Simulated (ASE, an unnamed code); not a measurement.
# PH3O4 (P2_1/c) (192 atoms) in motion, part 2 of 2

Aim: follow PH3O4 (P2_1/c) (192 atoms) for a short time with forces from DFT, then look at structure and electrons in the last frame.

unnamed code; Kohn-Sham DFT, PBE+D4, PAW (set soft_2), plane waves.

The cell: 72 H, 24 P and 96 O. Only the Γ point is sampled, in a cell whose shortest periodic width is 11 Å.

So far. Step 3 (Dynamics started at 300 K): Over the second half of 67 fs the temperature averages 217 K with swings of 21 K r.m.s. The conserved energy stays within 0.10 meV/atom, peak to peak. From first frame to last H has the largest mean square displacement, 0.049 Å² at the end; the farthest move is 0.44 Å. The mean temperature of 217 K lies well off the 300 K of the input, so the thermostat hasn't yet brought the run to equilibrium. The run spans 0.07 ps, too short for its means to be equilibrium values.

## (4) Distances and neighbours late in the run

The g(r) is a mean over the second half.

Density 2.03 g/cm³, 10.02 Å³ an atom.

Mean of 15 frames. Pair distribution functions g(r), in bins of 0.2 Å:

```
r (Å)  total   O-O   O-H    O-P   H-H   H-P   P-P
 0.90   1.24  0.00  3.29   0.00  0.00  0.00  0.00
 1.10   1.65  0.00  4.40   0.00  0.00  0.00  0.00
 1.30   0.10  0.00  0.27   0.00  0.00  0.00  0.00
 1.50   2.09  0.00  1.71  11.60  0.00  0.00  0.00
 1.70   0.45  0.00  0.69   1.54  0.00  0.00  0.00
 1.90   0.16  0.00  0.43   0.00  0.01  0.00  0.00
 2.10   0.37  0.00  0.03   0.00  0.61  2.91  0.00
 2.30   0.58  0.04  0.05   0.00  1.51  3.58  0.00
 2.50   1.26  4.08  0.35   0.00  0.51  0.34  0.00
 2.70   0.84  1.17  0.97   0.00  0.20  1.67  0.00
 2.90   0.79  0.57  1.27   0.00  0.60  0.89  0.00
 3.10   1.06  0.89  1.72   0.00  1.03  0.55  0.00
 3.30   1.17  1.11  1.46   0.28  1.85  0.51  0.00
 3.50   1.15  0.83  1.21   1.57  1.55  0.82  0.00
 3.70   1.08  0.85  0.96   1.74  1.05  1.47  0.00
 3.90   1.10  0.99  1.12   0.89  1.38  1.37  0.00
 4.10   1.11  0.91  1.22   1.40  1.14  0.88  0.35
 4.30   1.15  0.96  0.89   2.46  1.01  0.86  3.19
 4.50   1.01  0.89  0.85   1.75  0.85  1.10  1.92
 4.70   1.00  1.19  0.89   0.65  0.91  1.08  3.86
 4.90   0.96  1.39  0.74   0.54  1.02  0.84  2.62
 5.10   0.79  1.02  0.78   0.54  0.69  0.78  0.37
 5.30   0.84  0.79  0.97   0.63  0.70  0.91  0.88
 5.50   0.94  1.00  1.12   0.59  0.90  0.68  0.30
 5.70   1.12  1.12  1.07   1.27  1.25  0.64  2.89
 5.90   1.10  1.12  1.08   1.27  1.15  0.78  1.60
 6.10   0.93  0.73  0.93   1.28  0.93  1.13  0.05
 6.30   0.95  0.72  1.03   1.27  0.89  1.03  0.00
```

## (5) Single point at the last frame

The last frame is solved once more, with the analyses that the dynamics left out.

Input file input.yaml:

```yaml
crystal:
  lattice:
    - [11.5144, 0.0, 0.0]
    - [0.0, 14.493, 0.0]
    - [-1.06387, 0.0, 11.525]
  atoms:
    - { symbol: H, position: [0.24579, 0.20148, 0.18199] }
    - { symbol: H, position: [0.24519, 0.03969, 0.31966] }
    - { symbol: H, position: [0.27482, 0.12659, 0.81854] }
    - { symbol: H, position: [0.26269, 0.29261, 0.67684] }
    - { symbol: H, position: [0.43885, 0.16063, 0.16751] }
    - { symbol: H, position: [0.06544, 0.31607, 0.31371] }
    - { symbol: H, position: [0.07097, 0.16351, 0.82227] }
    - { symbol: H, position: [0.43462, 0.0067, 0.67401] }
    - { symbol: H, position: [0.13527, 0.29687, 0.0582] }
    - { symbol: H, position: [0.3741, 0.13735, 0.44389] }
    - { symbol: H, position: [0.36528, 0.03408, 0.94978] }
    - { symbol: H, position: [0.12836, 0.19279, 0.54497] }
    - { symbol: P, position: [0.08792, 0.10334, 0.14465] }
    - { symbol: P, position: [0.39361, 0.26949, 0.35621] }
    - { symbol: P, position: [0.40751, 0.23617, 0.85862] }
    - { symbol: P, position: [0.11078, 0.06426, 0.64376] }
    - { symbol: O, position: [0.12374, 0.05229, 0.2529] }
    - { symbol: O, position: [0.35548, 0.22197, 0.23929] }
    - { symbol: O, position: [0.37051, 0.28051, 0.74315] }
    - { symbol: O, position: [0.15082, 0.10848, 0.75987] }
    - { symbol: O, position: [0.15737, 0.19404, 0.13033] }
    - { symbol: O, position: [0.3286, 0.03497, 0.36103] }
    - { symbol: O, position: [0.34694, 0.13754, 0.8725] }
    - { symbol: O, position: [0.17488, 0.30315, 0.63728] }
    - { symbol: O, position: [0.47402, 0.11226, 0.11406] }
    - { symbol: O, position: [0.02547, 0.27146, 0.37405] }
    - { symbol: O, position: [0.03159, 0.20783, 0.87854] }
    - { symbol: O, position: [0.47334, 0.05525, 0.61638] }
    - { symbol: O, position: [0.12175, 0.04517, 0.03493] }
    - { symbol: O, position: [0.38731, 0.20382, 0.46566] }
    - { symbol: O, position: [0.36536, 0.2944, 0.96076] }
    - { symbol: O, position: [0.13227, 0.125, 0.53473] }
    [... 154 atom lines left out ...]
    - { symbol: O, position: [0.52876, 0.88365, 0.88706] }
    - { symbol: O, position: [0.98228, 0.71149, 0.61657] }
    - { symbol: O, position: [0.64496, 0.70935, 0.04339] }
    - { symbol: O, position: [0.86916, 0.86272, 0.45517] }
    - { symbol: O, position: [0.86915, 0.96236, 0.96377] }
    - { symbol: O, position: [0.64457, 0.80246, 0.53272] }
kpoints:
  mp_grid: { grid: [1, 1, 1] }
hamiltonian:
  xc: pbe
  dispersion: d4
scf:
  occupations: { method: fixed }
output:
  forces: true
  stress: true
  populations: true
  dos:
    method: { smearing: { sigma: 0.1 } }
    de: 0.1
    projected: { site_lists: { H: [H], O: [O], P: [P] } }
  eigenvalues: true
  write_density: true
  write_potential: true
  volumetric_format: npy
  elf: true
```

Launch:

```
$ dft run input.yaml --threads 4 --pin off --max-ram 8192MiB --backend cpu --events-out ev --progress --plain --runs-dir out
```

Numbers of over 12 decimals in the logs are rounded to 6 here.

Log:

```text
[...]
Crystal: 192 atoms, lattice volume = 1923.271 Å³
Basis set: ecut = 420 eV, 37595 PW (Γ), exchange–correlation on 160×200×160 points (8 copies of the dense FFT grid, shifted against one another)
Bands: 576, of which v1, the nominal top of the filled ones, is band 384 counted from 1 (383 counted from 0)
Symmetry: 1 space group operations
[...]
k-points: 1
[...]
SCF iter   1: F=—  HF=-73818.398278 eV  |F-HF|=—  |Δ(HF+E_count)|=         —  Δρ=2.80e-3  dr2=1.19e-1  ethr=1.77e-3  ⟨swp⟩=5.0  Hψ=2238  notcnv=0  defer=187
[...]
SCF iter   9: F=-73818.343498 eV  HF=-73818.343498 eV  |F-HF|=1.02e-8  |Δ(HF+E_count)|=   9.12e-9  Δρ=9.98e-7  dr2=1.47e-8  ethr=1.30e-11  ⟨swp⟩=30.0  Hψ=7443  notcnv=0
SCF 1 converged in 9 iterations: F = -73818.343498 eV  dr2 = 1.47e-8
[...]
SCF converged after 9 iterations
Free energy (F): -73818.343498 eV
[...]
Internal energy: -73818.343498 eV  (E = F + TS)
E sigma→0 (E₀):  -73818.343498 eV
Fermi energy:    0.575454 eV
[...]
--- Forces (eV/Å), atoms counted from 1 ---
  atom   1  H     -1.07960407     0.08577443    -0.56552650
  atom   2  H      0.40613744     0.16668737     0.02753054
  atom   3  H     -0.82383610    -0.08302531    -0.32405593
  atom   4  H     -1.07271453     0.07115085    -0.06535837
  atom   5  H     -0.07547948    -0.50991715    -0.42797649
  atom   6  H     -0.91767778    -0.51155242     0.99173446
  atom   7  H      0.03772599     0.15019529     0.21409721
  atom   8  H      0.58315948     0.74922823    -0.73817843
  atom   9  H     -0.10949868     0.74271042    -0.06930050
  atom  10  H     -0.05184277     0.52102735     0.13307939
  atom  11  H      0.03427901    -0.22233857    -0.04187497
  atom  12  H      0.00854301    -0.41400564     0.13710980
  atom  13  P      0.71031668    -0.12082624    -2.76048213
  atom  14  P     -0.70184316    -0.75710525    -0.00562909
[...]
atom 191  O     -0.21616439     2.08380087    -0.34762846
  atom 192  O      0.20632774    -1.18162566    -0.44490247
  max |Σ_I F_I| component: 3.35e-5 eV/Å
--- Stress (GPa, compression-positive) ---
        0.462442       0.088174       0.021445
        0.088174      -0.246692       0.625067
        0.021441       0.625067       0.473309
  P = ⅓ Tr σ = 0.2297 GPa (2.297 kbar)
--- Band table (eV) ---
[...]
--- Löwdin populations: 192 sites ---
  site symbol       q [e]
     0      H      0.6210
     1      H      0.6075
     2      H      0.6047
[...]
191      O      6.6785
  spilling = 0.015778 (of n_electrons = 768.000000)
```

Elapsed: 34 s, on 4 threads of Intel Xeon Platinum 8375C at 2.90GHz (Ice Lake), shared host; peak memory 3 GiB; 2.1 min of CPU time.

The run gave:

```
free energy                                      : -73818.3435 eV
free energy per atom                             : -384.4705 eV/atom
SCF cycles                                       : 9
pressure                                         : 0.2297 GPa
r.m.s. force component                           : 0.7528 eV/Å
longest force                                    : 3.443 eV/Å
Fermi energy                                     : 0.5755 eV
gap (highest filled to lowest empty level) : 5.701 eV
spilling of the projection                       : 0.01578
```

Length of the force by element:

```
element  coordination  atoms  mean length of the force (eV/Å)  spread   least  most
      H           all     72                            0.738   0.417  0.0909  2.03
      O           all     96                             1.15   0.652   0.232  3.32
      P           all     24                             1.92   0.860   0.479  3.44
```

Löwdin charges by element (they lack the spilled electrons, 0.063 e an atom on average):

```
element  coordination  atoms  mean charge (e)  spread   least    most
      H           all     72            0.397  0.0129   0.369   0.425
      O           all     96           -0.721  0.0368  -0.803  -0.669
      P           all     24             2.20  0.0184    2.15    2.23
```

States in the cell by windows of 1 eV, zero at the Fermi level; the larger projections on atomic orbitals stand beside the total:

```
from (eV)  to (eV)  total    O p  H s  P p   O s
      -18      -17   46.2    1.3  1.2  7.4  35.6
      -17      -16    0.7    0.0  0.0  0.1   0.6
      -16      -11    0.0    0.0  0.0  0.0   0.0
      -11      -10    0.1    0.0  0.0  0.0   0.0
      -10       -9   28.1   16.9  4.1  0.6   2.1
       -9       -8   19.9   12.0  2.9  0.8   1.5
       -8       -7   33.8   23.2  5.6  4.0   0.4
       -7       -6   60.0   41.9  9.6  6.3   1.1
       -6       -5   25.5   17.3  1.1  2.7   3.4
       -5       -4   34.5   24.7  0.6  4.1   4.2
       -4       -3   73.2   57.6  1.6  5.6   6.9
       -3       -2   91.6   83.4  0.9  1.8   3.1
       -2       -1  100.6   95.3  0.5  1.3   1.1
       -1        0  107.7  104.6  0.4  0.7   0.8
        0        1    1.0    1.0  0.0  0.0   0.0
        1        5    0.0    0.0  0.0  0.0   0.0
```

With fixed occupations the program's Fermi level is the highest filled level; weight inside the gap is the broadening of levels at its edges.

Between -21 and -18 eV lie 145 more states.

The levels nearest the highest filled one (over half full), pooled over k-points and spins:

```
level less the highest filled one (eV)  occupation
                                 -0.17           2
                                -0.143           2
                                -0.110           2
                                -0.101           2
                               -0.0347           2
                                     0           2
                                  5.70           0
                                  6.74           0
                                  6.82           0
                                  7.05           0
                                  7.19           0
                                  7.37           0
```

Electrostatic potential energy in the bc plane at fractional x = 0.124, with atoms of H and P and O within 0.2 Å of it. With pseudopotentials it is smooth inside the atoms' cores, unlike the true potential.

Ten even steps from '0' (-50 eV) to '9' (9 eV), each cell a mean:
```
98899999999999879999999999998789999999999
99999999999999999999999999999999999999999
99999999999999999999999999999999999999999
99999999999999999999989999999999998999999
99986689999999999867899999999985579999999
99841279999999998413899999999851159999999
87643589999999754336899999987653479999999
72003799999987400048999998773002789999998
50001789999855400048999996551000689999975
64224678899977743456778998775224678789976
98762023279999988522567999998873124379999
99973135689999999844799999999983126789999
99998789999999999999999999999998789999999
99999999999999999999999999999999999999999
99999999999999999999999999999999999999999
89999999999999999999999999999999999999999
86579999999999876899999999986579999999999
72027999999999721389999999972027999999999
83126789999999731378999999983136789999999
98621267789999974224789999998631156569999
98510142269999872001445899998610033137999
86544565479878754114534899887542366458988
31038899999623103678888998442126889999851
51149999999875114899999998552127999999976
```
Columns run along b (14.5 Å; values clipped at the 3rd and 97th percentile), rows up along c (11.6 Å). Atoms in or near the plane, at fractional coordinates: H at (0.30, 0.06), H at (0.19, 0.54), P at (0.06, 0.64), O at (0.05, 0.25), O at (0.05, 0.03), O at (0.12, 0.53), H at (0.65, 0.04), P at (0.40, 0.65), O at (0.39, 0.25), O at (0.36, 0.03), H at (0.98, 0.05), H at (0.85, 0.55), P at (0.73, 0.65), O at (0.71, 0.25) and more.

Valence density in the bc plane at fractional x = 0.124, with atoms of H and P and O within 0.2 Å of it. It is the smooth field of the valence electrons, not physical close to the nuclei.

Ten steps, logarithmic in the rise over the least value, from '0' (0.0 e/Å³) to '9' (6.6 e/Å³), each cell a mean:
```
45542000000023564210001001235653100000012
11110001111001121000011110011211000111100
00000112221000000001122210000000011222100
00123332211000001233222110000123332222100
01357653110000023676421000001357763211000
12579863100001135898531000012479974200000
24578752101123346787420012333568863100012
55456531012455544554211135655455532001245
65335431113677643454321246765334432112467
65457654323565545676543245554456654322466
33468987532222224799753212222368987531233
11368986421000013688642100001258986421011
00135643100000001244310000000135653100110
10011110001110000011000111100011211001221
11000000011211000000000122210000000001222
23321000001122222210000112223321000000122
46764100000112467531000001246764100000012
69996310000013699853100001369996311000013
58986433221013689863211001258986433321112
35665556653111356654454310135665456764211
23554578874212345436787531123453468986311
56765567764345666545788532245665456775324
79985334432467998543455323568986333432246
79974211111247998521122112568986211110135
```
Columns run along b (14.5 Å), rows up along c (11.6 Å). Atoms in or near the plane, at fractional coordinates: H at (0.30, 0.06), H at (0.19, 0.54), P at (0.06, 0.64), O at (0.05, 0.25), O at (0.05, 0.03), O at (0.12, 0.53), H at (0.65, 0.04), P at (0.40, 0.65), O at (0.39, 0.25), O at (0.36, 0.03), H at (0.98, 0.05), H at (0.85, 0.55), P at (0.73, 0.65), O at (0.71, 0.25) and more.

Mean Löwdin charges: H +0.40, O -0.72, P +2.20 e (they miss 1.6 % of the electrons, so they add up to more than the cell's charge). The largest share in the top eV of filled states is O p (98 % of the projected weight), and in the lowest eV of empty states H s (46 % of the projected weight).

The surroundings of P16, which bears the longest force, nearest first, numbered as they follow in the input and with coordinates relative to it.

```
atom      x      y      z  distance (Å)  Löwdin charge (e)     Fx     Fy  Fz (eV/Å)
 P16   0.00   0.00   0.00          0.00               2.22  -1.47   3.07       0.49
 O88   0.76  -1.27  -0.20          1.50              -0.71   0.39  -2.97      -1.23
 O20   0.34   0.64   1.34          1.52              -0.79   0.31   0.08      -0.04
O124  -1.54  -0.14  -0.14          1.55              -0.71  -0.82  -1.80       0.68
 O32   0.36   0.88  -1.26          1.58              -0.70   0.44   0.48      -0.11
 H12   0.31   1.86  -1.14          2.20               0.42   0.01  -0.41       0.14
 H68   1.50  -1.61   0.37          2.23               0.40   0.83   0.28       0.66
H104  -2.05  -0.94   0.39          2.29               0.38   0.42   1.15      -0.63
  H7  -0.65   1.44   2.06          2.59               0.39   0.04   0.15       0.21
  H3   1.70   0.90   2.01          2.79               0.40  -0.82  -0.08      -0.32
```

## (6) What came out

```json
{
 "mean temperature, second half": "216.6 K",
 "temperature swing, second half": "20.82 K",
 "slope of the conserved energy against time, by least squares": "0.0583 meV/atom/ps",
 "free energy per atom": "-384.4705 eV/atom",
 "density": "2.031 g/cm³",
 "pressure": "0.2297 GPa",
 "r.m.s. force component": "0.7528 eV/Å",
 "gap (highest filled to lowest empty level)": "5.701 eV",
 "wall time of the 3 DFT runs": "28 min"
}
```

In words: Over the second half of 67 fs the temperature averages 217 K with swings of 21 K r.m.s. The conserved energy stays within 0.10 meV/atom, peak to peak. The mean temperature of 217 K lies well off the 300 K of the input, so the thermostat hasn't yet brought the run to equilibrium. The run spans 0.07 ps, too short for its means to be equilibrium values. The highest filled and lowest empty levels differ by 5.70 eV at Γ alone; the mesh holds the band edges only if they fold onto it, so the gap at this level can be narrower or closed, while semilocal functionals tend to narrow gaps against experiment.

Caveats: The pressure of a single frame lacks the kinetic term, about 0.30 GPa here.

[Logs are printed without paths, hosts, clocks, repeated set-up lines and the standing remarks that a program may print on its own settings, such as how far it seeks lower states.]

[Hosts, paths, dates, database ids (printed as entryN), source tags and the programs' standing remarks are cut or masked in the printed files.]
